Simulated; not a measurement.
# Angle-resolved view of the (211) face of bcc Na (12-atom slab), part 2 of 4

Wanted: the bands by layer, the work function or ionisation potential, and valence spectra of the (211) face of bcc Na (12-atom slab).

DFT, PBEsol, plane-wave PAW, default files, scalar-relativistic.

So far, work function, upper face (eV): step 3 (relaxation) 2.74.

**4. Layer-resolved bands, DOS and potential**

This is the main run. States are solved along the surface zone's path and weighed by where they lie along the normal, since photoemission sees the top layers.

Input file input.yaml:

```yaml
crystal:
  lattice:
    - [7.1008936762, 0.0, 0.0]
    - [-9.0375010423, 3.1624665862, 0.0]
    - [0.0, 0.0, 32.2293109774]
  atoms:
    - { symbol: Na, position: [0.0171717172, 0.0171717172, 0.7787408121] }
    - { symbol: Na, position: [0.5798480604, 0.0798480604, 0.7382880692] }
    - { symbol: Na, position: [0.4179574913, 0.4179574913, 0.681242944] }
    - { symbol: Na, position: [0.0356052358, 0.5356052358, 0.6342564844] }
    - { symbol: Na, position: [0.75, 0.75, 0.581360063] }
    - { symbol: Na, position: [0.416666667, 0.916666667, 0.527120021] }
    - { symbol: Na, position: [0.083333333, 0.083333333, 0.472879979] }
    - { symbol: Na, position: [0.75, 0.25, 0.418639937] }
    - { symbol: Na, position: [0.4643947642, 0.4643947642, 0.3657435156] }
    - { symbol: Na, position: [0.0820425087, 0.5820425087, 0.318757056] }
    - { symbol: Na, position: [0.9201519396, 0.9201519396, 0.2617119308] }
    - { symbol: Na, position: [0.4828282828, 0.9828282828, 0.2212591879] }
kpoints:
  mp_grid: { grid: [16, 16, 1] }
scf:
  occupations: { method: fermi_dirac, width: 0.05 }
  n_extra_bands: 25
hamiltonian:
  xc: pbesol
  pseudopotentials: { kind: paw }
output:
  forces: true
  write_potential: true
  volumetric_format: []
  efg: { contact_densities: true }
  dos:
    projected: true
    de: 0.05
    e_range: [-30, 12]
    method: { smearing: { sigma: 0.15, scheme: gaussian } }
  eigenstates:
    kpoints:
      - [0.5, 0.0, 0.0]
      - [0.45, 0.0, 0.0]
      - [0.4, 0.0, 0.0]
      - [0.35, 0.0, 0.0]
      - [0.3, 0.0, 0.0]
      - [0.25, 0.0, 0.0]
      # [... 28 more points ...]
      - [0.25, -0.25, 0.0]
      - [0.375, -0.375, 0.0]
    e_range: [-8.0, 4.0]
    unfold:
      supercell_matrix: [[1, 0, 0], [0, 1, 0], [0, 0, 1]]
      layers:
        axis: 3
        edges: [0.097148, 0.290235, 0.431024, 0.568976, 0.709764, 0.902851]
```

Run with:

```sh
$ dft run input.yaml --threads 4 --pin off --max-ram 12288MiB --backend cpu --events-out ev --progress --plain --runs-dir out
```

Numbers of over 12 decimals in the logs are rounded to 6 here.

Log:

```text
[...]
Crystal: 12 atoms, lattice volume = 723.752 Å³
Basis set: ecut = 420 eV, 14047 PW (Γ), FFT grids on a1+a2, −2a1−a2, a3, exchange–correlation on 50×90×432 points (8 copies of the dense FFT grid, shifted against one another)
Bands: 79, of which v1, the nominal top of the filled ones, is band 54 counted from 1 (53 counted from 0)
Symmetry: 4 space group operations
[...]
k-points: 81 of 256
[...]
SCF iter   1: F=—  HF=-17709.800148 eV  |F-HF|=—  |Δ(HF+E_count)|=         —  Δρ=2.08e-3  dr2=1.44e0  ethr=1.77e-3  ⟨swp⟩=9.1  Hψ=34252  notcnv=0  defer=769
[...]
SCF iter   6: F=-17709.737443 eV  HF=-17709.737443 eV  |F-HF|=5.58e-8  |Δ(HF+E_count)|=   1.57e-7  Δρ=3.34e-6  dr2=8.60e-8  ethr=9.26e-11  ⟨swp⟩=21.4  Hψ=54072  notcnv=0
SCF 1 converged in 6 iterations: F = -17709.737443 eV  dr2 = 8.60e-8
[...]
SCF converged after 6 iterations
Free energy (F): -17709.737443 eV
[...]
Internal energy: -17709.691636 eV  (E = F + TS)
E sigma→0 (E₀):  -17709.714539 eV
Entropy (-TS):   -0.045807 eV (-3.817 meV/atom)
Fermi energy:    0.056996 eV
[...]
--- Forces (eV/Å), atoms counted from 1 ---
  atom   1  Na     0.00012778    -0.00020866     0.00710865
  atom   2  Na     0.00127419    -0.00208075     0.00372965
  atom   3  Na     0.00223229    -0.00364532     0.00090411
  atom   4  Na     0.00060051    -0.00098062     0.00079001
  atom   5  Na    -0.00634928     0.01036834    -0.08815862
  atom   6  Na     0.00195087    -0.00318576     0.00281053
  atom   7  Na    -0.00195087     0.00318576    -0.00281053
  atom   8  Na     0.00634928    -0.01036834     0.08815862
  atom   9  Na    -0.00060051     0.00098062    -0.00079001
  atom  10  Na    -0.00223229     0.00364532    -0.00090411
  atom  11  Na    -0.00127419     0.00208075    -0.00372965
  atom  12  Na    -0.00012778     0.00020866    -0.00710865
  max |Σ_I F_I| component: 6.94e-18 eV/Å
--- PAW observables at the nuclei: V_zz in 10²¹ V/m², potentials from the cell's mean, atoms counted from 1 ---
  atom   1  Na V_zz =    +0.353617   η = 0.7630   by run symmetry: allowed
            electrostatic potential = -969.276503 V   contact ρ = 5878.767473 e/Å³
  atom   2  Na V_zz =    +0.224953   η = 0.4452   by run symmetry: allowed
            electrostatic potential = -969.518439 V   contact ρ = 5878.446318 e/Å³
  atom   3  Na V_zz =    -0.062439   η = 0.2462   by run symmetry: allowed
            electrostatic potential = -969.631309 V   contact ρ = 5878.395754 e/Å³
  atom   4  Na V_zz =    +0.038526   η = 0.0807   by run symmetry: allowed
            electrostatic potential = -969.622399 V   contact ρ = 5878.301916 e/Å³
  atom   5  Na V_zz =    -0.025453   η = 0.0753   by run symmetry: allowed
            electrostatic potential = -969.587259 V   contact ρ = 5878.320577 e/Å³
  atom   6  Na V_zz =    +0.007107   η = 0.4539   by run symmetry: allowed
            electrostatic potential = -969.567366 V   contact ρ = 5878.254304 e/Å³
  atom   7  Na V_zz =    +0.007107   η = 0.4539   by run symmetry: allowed
            electrostatic potential = -969.567366 V   contact ρ = 5878.254304 e/Å³
  atom   8  Na V_zz =    -0.025453   η = 0.0753   by run symmetry: allowed
            electrostatic potential = -969.587259 V   contact ρ = 5878.320577 e/Å³
  atom   9  Na V_zz =    +0.038526   η = 0.0807   by run symmetry: allowed
            electrostatic potential = -969.622399 V   contact ρ = 5878.301916 e/Å³
  atom  10  Na V_zz =    -0.062439   η = 0.2462   by run symmetry: allowed
            electrostatic potential = -969.631309 V   contact ρ = 5878.395754 e/Å³
  atom  11  Na V_zz =    +0.224953   η = 0.4452   by run symmetry: allowed
            electrostatic potential = -969.518439 V   contact ρ = 5878.446318 e/Å³
  atom  12  Na V_zz =    +0.353617   η = 0.7630   by run symmetry: allowed
            electrostatic potential = -969.276503 V   contact ρ = 5878.767473 e/Å³
--- Band table (eV; the first three rows and the last of 81) ---
  k-point 0: bands = [... 50 lower, -2.5110, -1.9898, -1.3272, -0.5470, 0.2313, 0.7714, 0.9207, 1.0254, ... 21 higher]
  k-point 1: bands = [... 50 lower, -2.4512, -1.9305, -1.2686, -0.4896, 0.2860, 0.5075, 0.6716, 1.0532, ... 21 higher]
  k-point 2: bands = [... 50 lower, -2.2720, -1.7530, -1.0933, -0.3183, 0.2023, 0.3510, 0.4751, 0.7645, ... 21 higher]
  k-point 80: bands = [... 50 lower, -1.8793, -1.8793, -1.4774, -1.4774, -0.9615, -0.9615, -0.2952, -0.2952, ... 21 higher]
```

Run time: 90 s. Hardware: 4 threads of Arm Neoverse V2, shared host; peak memory 3.4 GiB; 5.9 min of CPU time.

Numbers from this step:

* free energy: -17709.7374 eV
* energy at zero smearing: -17709.7145 eV
* smearing term TS: 0.04581 eV
* Fermi energy: 0.05700 eV
* zero of energy: Fermi level
* share of occupied states in no projected shell: 0.0055 of the occupied states in the window
* DOS at the Fermi level: 5.637 states/eV/cell
* work function, upper face: 2.731 eV
* work function, lower face: 2.731 eV

A(k,E), total over k along the path and E. Zero: Fermi level.

Ten even steps from '_' (0.0 eV⁻¹) to '@' (7.8 eV⁻¹), each cell a mean:
```
@@%%##**--==++==--++##****====++%%########++##++++====++++--
++****++----****++##==++##==--::++%%**######**--++##++**----
==**++--..::--++++==--**%%++------%%####@@@@==::::==**++----
--++**==--::::****++--++##==::::--**##**##**------++**==::::
--++**--------==**==--==%%**--------====++==------==**------
======--::----==++==--==%%##--====--::++##++------==++------
++======----====--==++++++--------::::++++====--====--==----
**--::======++::..::--==--::--==--..::--==++++====::..--==--
::--::==++++--......::::..::====::::::::..--**++::....::==--
__..--==**==::::::..::--__::++--::::--______::--::::::::==++
______..::--::::::::--____==++::::--..________--::::..::--**
__________::--::::::::____..------::__________..--::::::----
____________::----::__________..________________..------::__
______________....________________________________......____
____________________________________________________________
____________________________________________________________
____________________________________________________________
____________________________________________________________
____________________________________________________________
____________________________________________________________
____________________________________________________________
____________________________________________________________
```
Columns: k along the path (Å⁻¹) from 0 to 5.15 (not evenly spaced); rows upwards: E (eV) from -7.7 to 3.49.

A(k,E), top over k along the path and E. Zero: Fermi level.

Ten even steps from '0' (0.00 eV⁻¹) to '9' (1.42 eV⁻¹), each cell a mean:
```
987744544577765578789775554553
677643576747854358788964575644
466423356436964448879853357544
356554367545753346756644467432
456444456544774443445534456444
544334444544874552256544444444
543444443445434432245544443543
433554421233223422233454421344
123455211122024422220254211244
012343222222035322200013222235
000013222230034322100002222235
000001222210012221000001222222
000000122200000000000000122210
000000000000000000000000000000
000000000000000000000000000000
000000000000000000000000000000
000000000000000000000000000000
000000000000000000000000000000
000000000000000000000000000000
000000000000000000000000000000
000000000000000000000000000000
000000000000000000000000000000
```
Columns: k along the path (Å⁻¹) from 0 to 5.15 (not evenly spaced); rows upwards: E (eV) from -7.7 to 3.49.

A(k,E), middle over k along the path and E. Zero: Fermi level.

Ten even steps from '_' (0.00 eV⁻¹) to '@' (1.57 eV⁻¹), each cell a mean:
```
%%##****::::==::--==++**++--::--**######**++##--==--------..
==**++++--::++==--++==++**--..::++##****####**--==++--==::..
==++++--..::::++====::**%%++::::--%%##%%@@%%--..::======::--
--++**--::::::++**==--++%%==..::--**##**%%**--::::++**--::..
--++++----::--==##----==@@**::::----====**++--::----##--::::
==++++--::--::==++======@@##::--==::--++**++==----==++--::::
**========--====::==++++**------==::::++++++----====::==----
**--::======++::..::====--::--==--....====++**++==::..--====
::----++**++--........--..::====::..--::..--**++--....::++--
__..----**==::::::..::::__--++::..::--______----::::::::--++
______..::--::....::--..__--++------..________--::......--**
__________::--------::____::------::__________..------------
____________::----::__________....______________::------::__
______________....________________________________......____
____________________________________________________________
____________________________________________________________
____________________________________________________________
____________________________________________________________
____________________________________________________________
____________________________________________________________
____________________________________________________________
____________________________________________________________
```
Columns: k along the path (Å⁻¹) from 0 to 5.15 (not evenly spaced); rows upwards: E (eV) from -7.7 to 3.49.

Peaks of A(k,E) at the labelled points: for each region the eleven nearest the zero at most, each over 6 % of that point's highest, and the highest may be left out; weight and spread sum the levels within three half widths or 0.3 eV, so near peaks share levels. Peaks of the spectral function, the first 40 of 120 rows:

| point | weight on | E (eV) | A (1/eV) | weight near the peak | rms spread of levels (eV) |
| --- | --- | --- | --- | --- | --- |
| (½,0) | total | -0.3 | 7.101 | 5 | 0.202 |
| (½,0) | total | 0.14 | 5.591 | 5 | 0.308 |
| (½,0) | total | 0.62 | 4.728 | 2 | 0.049 |
| (½,0) | total | 1.32 | 4.169 | 2 | 0.068 |
| (½,0) | total | 2.06 | 4.802 | 2 | 0.023 |
| (½,0) | total | 2.82 | 5.59 | 4 | 0.215 |
| (½,0) | total | 3.42 | 10.05 | 8 | 0.197 |
| (½,0) | top | -0.26 | 0.975 | 0.888 | 0.228 |
| (½,0) | top | 0.14 | 1.132 | 0.98 | 0.307 |
| (½,0) | top | 0.64 | 1.069 | 0.472 | 0.049 |
| (½,0) | top | 1.3 | 0.818 | 0.389 | 0.067 |
| (½,0) | top | 2.06 | 0.931 | 0.388 | 0.023 |
| (½,0) | top | 2.82 | 1.237 | 0.636 | 0.182 |
| (½,0) | top | 3.5 | 1.977 | 1.563 | 0.202 |
| (½,0) | middle | -0.4 | 1.517 | 0.698 | 0.054 |
| (½,0) | middle | 0.14 | 1.675 | 0.927 | 0.206 |
| (½,0) | middle | 0.62 | 0.768 | 0.281 | 0.049 |
| (½,0) | middle | 1.34 | 0.882 | 0.427 | 0.067 |
| (½,0) | middle | 2.06 | 0.994 | 0.42 | 0.023 |
| (½,0) | middle | 2.82 | 0.832 | 0.829 | 0.199 |
| (½,0) | middle | 3.26 | 1.704 | 1.11 | 0.207 |
| Γ | total | -3.02 | 3.469 | 2 | 0.088 |
| Γ | total | -2.58 | 2.753 | 2 | 0.207 |
| Γ | total | -2.04 | 2.562 | 1 | 0 |
| Γ | total | -1.38 | 2.472 | 1 | 0 |
| Γ | total | -0.6 | 2.493 | 1 | 0 |
| Γ | total | 0.18 | 2.805 | 1 | 0 |
| Γ | total | 0.94 | 6.123 | 6 | 0.224 |
| Γ | total | 1.22 | 6.975 | 5 | 0.18 |
| Γ | total | 1.74 | 7.635 | 4 | 0.165 |
| Γ | total | 2.36 | 6.143 | 4 | 0.177 |
| Γ | total | 2.74 | 4.094 | 5 | 0.314 |
| Γ | top | -2.98 | 0.486 | 0.449 | 0.24 |
| Γ | top | -2.56 | 0.566 | 0.381 | 0.205 |
| Γ | top | -2.04 | 0.574 | 0.231 | 0 |
| Γ | top | -1.38 | 0.494 | 0.2 | 0 |
| Γ | top | -0.6 | 0.5 | 0.201 | 0 |
| Γ | top | 0.18 | 0.634 | 0.246 | 0 |
| Γ | top | 0.96 | 1.129 | 0.927 | 0.203 |
| Γ | top | 1.26 | 1.132 | 0.855 | 0.182 |

The DOS has structure finer than the step of the table below, so its rows give means over 1 eV, whole bins alone (the curve runs from -27.1 to 4.17 eV). Peaks (eV: height): total -24.8: 204; Na 3s -0.3: 5.52; Na 2p -24.8: 203.

* holds the states left over by the projection beside any projected weight of its own. The DOS by E, zero at the Fermi level; means over each step; values in states/eV/cell:

| E (eV) | total | Na 3s | Na 3p* | Na 2p |
| --- | --- | --- | --- | --- |
| -26 | 0.0310 | 1.2e-5 | 0 | 0.0310 |
| -25 | 71.8 | 0.0332 | 0 | 71.7 |
| -24 | 0.201 | 8.4e-5 | 0 | 0.201 |
| -23 | 0 | 0 | 0 | 0 |
| -22 | 0 | 0 | 0 | 0 |
| -21 | 0 | 0 | 0 | 0 |
| -20 | 0 | 0 | 0 | 0 |
| -19 | 0 | 0 | 0 | 0 |
| -18 | 0 | 0 | 0 | 0 |
| -17 | 0 | 0 | 0 | 0 |
| -16 | 0 | 0 | 0 | 0 |
| -15 | 0 | 0 | 0 | 0 |
| -14 | 0 | 0 | 0 | 0 |
| -13 | 0 | 0 | 0 | 0 |
| -12 | 0 | 0 | 0 | 0 |
| -11 | 0 | 0 | 0 | 0 |
| -10 | 0 | 0 | 0 | 0 |
| -9 | 0 | 0 | 0 | 0 |
| -8 | 0 | 0 | 0 | 0 |
| -7 | 0 | 0 | 0 | 0 |
| -6 | 0 | 0 | 0 | 0 |
| -5 | 0 | 0 | 0 | 0 |
| -4 | 0 | 1.1e-4 | 0 | 0 |
| -3 | 1.13 | 1.12 | 0.00526 | 0 |
| -2 | 3.29 | 3.25 | 0.0422 | 0 |
| -1 | 4.70 | 4.52 | 0.175 | 0 |
| 0 | 6.11 | 5.21 | 0.898 | 0 |
| 1 | 7.44 | 3.76 | 3.68 | 0 |
| 2 | 8.18 | 2.40 | 5.78 | 0 |
| 3 | 10.2 | 1.22 | 8.97 | 0 |

Sums over each group's atoms; a table of it gives point samples, which can step over narrow peaks. Table of DOS of the group by E, zero at the Fermi level; 7 of 10 lines; values in states/eV:

| E (eV) | other layers: Na 3s | middle: Na 3s | layer 1: Na 3s | layer 3: Na 3s | layer 2: Na 3s | layer 1: Na 2p | layer 2: Na 2p |
| --- | --- | --- | --- | --- | --- | --- | --- |
| -4 | 0 | 0 | 0 | 0 | 0 | 0 | 0 |
| -2 | 1.92 | 0.563 | 0.242 | 0.309 | 0.289 | 0 | 0 |
| 0 | 2.94 | 0.744 | 0.494 | 0.446 | 0.428 | 0 | 0 |
| 2 | 1.38 | 0.420 | 0.224 | 0.180 | 0.206 | 0 | 0 |
| 4 | 0.445 | 0.148 | 0.0505 | 0.0582 | 0.0625 | 0 | 0 |

Simulated valence spectra by photon energy, shown to 13 eV, since a deeper line would dwarf them at some energies; the 100 % can be that line's tail at the edge; this run's widths, added to any smearing of the DOS itself: Gaussian 0.3 eV, Lorentzian 0.1 eV plus 0.08 an eV of depth. Table of intensity by binding energy, zero at the Fermi level; values in % of the maximum within 13 eV:

| binding energy (eV) | 21.2 eV | 40.8 eV | 1486.7 eV | 5414.7 eV |
| --- | --- | --- | --- | --- |
| -1.0 | 1.76 | 7.88 | 4.63 | 2.54 |
| -0.5 | 4.14 | 10.3 | 7.04 | 4.92 |
| 0.0 | 54.3 | 57.8 | 55.3 | 54.2 |
| 0.5 | 97.0 | 97.0 | 97.6 | 97.5 |
| 1.0 | 87.2 | 86.8 | 89.1 | 88.9 |
| 1.5 | 73.9 | 74.1 | 76.7 | 76.2 |
| 2.0 | 60.0 | 61.0 | 63.5 | 62.5 |
| 2.5 | 42.6 | 44.9 | 46.6 | 45.1 |
| 3.0 | 21.3 | 26.4 | 25.6 | 23.4 |
| 3.5 | 5.07 | 13.4 | 9.39 | 6.43 |
| 4.0 | 1.93 | 11.3 | 6.40 | 3.18 |
| 4.5 | 1.11 | 11.0 | 5.80 | 2.40 |
| 5.0 | 0.745 | 11.2 | 5.67 | 2.08 |
| 5.5 | 0.540 | 11.6 | 5.72 | 1.94 |
| 6.0 | 0.412 | 12.1 | 5.87 | 1.88 |
| 6.5 | 0.326 | 12.7 | 6.08 | 1.87 |
| 7.0 | 0.264 | 13.3 | 6.34 | 1.89 |
| 7.5 | 0.219 | 14.0 | 6.65 | 1.94 |
| 8.0 | 0.185 | 14.8 | 7.00 | 2.01 |
| 8.5 | 0.158 | 15.7 | 7.40 | 2.09 |
| 9.0 | 0.137 | 16.7 | 7.84 | 2.19 |
| 9.5 | 0.120 | 17.7 | 8.32 | 2.31 |
| 10.0 | 0.105 | 18.9 | 8.87 | 2.44 |
| 10.5 | 0.0937 | 20.2 | 9.47 | 2.60 |
| 11.0 | 0.0839 | 21.7 | 10.1 | 2.77 |
| 11.5 | - | 23.3 | 10.9 | 2.96 |
| 12.0 | - | 25.1 | 11.7 | 3.18 |
| 12.5 | - | 27.2 | 12.7 | 3.43 |

Maxima picked by a test of local sharpness, so broad peaks and shoulders can be missing; peaks within 0.45 eV of a curve's cut are left out. Valence peaks, by row:

| photon energy (eV) | binding energy (eV) | height (% of the maximum within 13 eV) | main shell | its share (%) |
| --- | --- | --- | --- | --- |
| 21.2 | 0.35 | 100 | Na 3s | 97.25 |
| 40.8 | 24.95 | 3697 | Na 2p | 100 |
| 40.8 | 0.35 | 100 | Na 3s | 88.71 |
| 1487 | 24.9 | 1723 | Na 2p | 99.99 |
| 1487 | 0.35 | 100 | Na 3s | 96.37 |
| 5415 | 24.9 | 459.7 | Na 2p | 99.95 |
| 5415 | 0.35 | 100 | Na 3s | 99.03 |

The planar mean, electrostatic potential oscillates, so the rows of the table below give means over windows of 1.64 Å about each position, cut where the curve ends. Its maxima inside the range that stand out by 2 % of the span (Å: eV): 7.8: -0.818, 9.4: 0.792, 11.0: 0.0352, 12.7: 0.502, 14.3: 0.597, 16.1: 0.589, 17.9: 0.597, 19.5: 0.502, 21.2: 0.0352, 22.8: 0.792, 24.5: -0.818. Its minima: 7.2: -2.82, 8.4: -2.66, 10.3: -2.46, 11.8: -2.52, 13.4: -2.35, 15.2: -2.38, 17.0: -2.38, 18.8: -2.35, 20.4: -2.52, 21.9: -2.46, 23.9: -2.66, 25.1: -2.82.

From the Fermi level. Table of planar mean, electrostatic potential by z; means over each step:

| z (Å) | planar mean, electrostatic potential (eV) |
| --- | --- |
| 0.82 | 2.73 |
| 2.46 | 2.73 |
| 4.10 | 2.68 |
| 5.74 | 1.92 |
| 7.38 | -1.62 |
| 9.02 | -0.629 |
| 10.66 | -1.15 |
| 12.30 | -0.850 |
| 13.94 | -0.746 |
| 15.58 | -0.784 |
| 17.22 | -0.805 |
| 18.86 | -0.846 |
| 20.50 | -1.04 |
| 22.14 | -0.841 |
| 23.78 | -1.22 |
| 25.42 | -0.756 |
| 27.06 | 2.41 |
| 28.70 | 2.71 |
| 30.34 | 2.73 |
| 31.98 | 2.73 |

(Part 2 of 4 ends here.)

[Logs are printed without paths, hosts, clocks, repeated set-up lines and the standing remarks that a program may print on its own settings, such as how far it seeks lower states.]

[Hosts, paths, dates, database ids (printed as entryN), source tags and the programs' standing remarks are cut or masked in the printed files.]

[Maps of the electrostatic potential energy from the program leave out the sawtooth potential of an applied field or a dipole correction, so their vacuum need not be flat; work functions include it.]
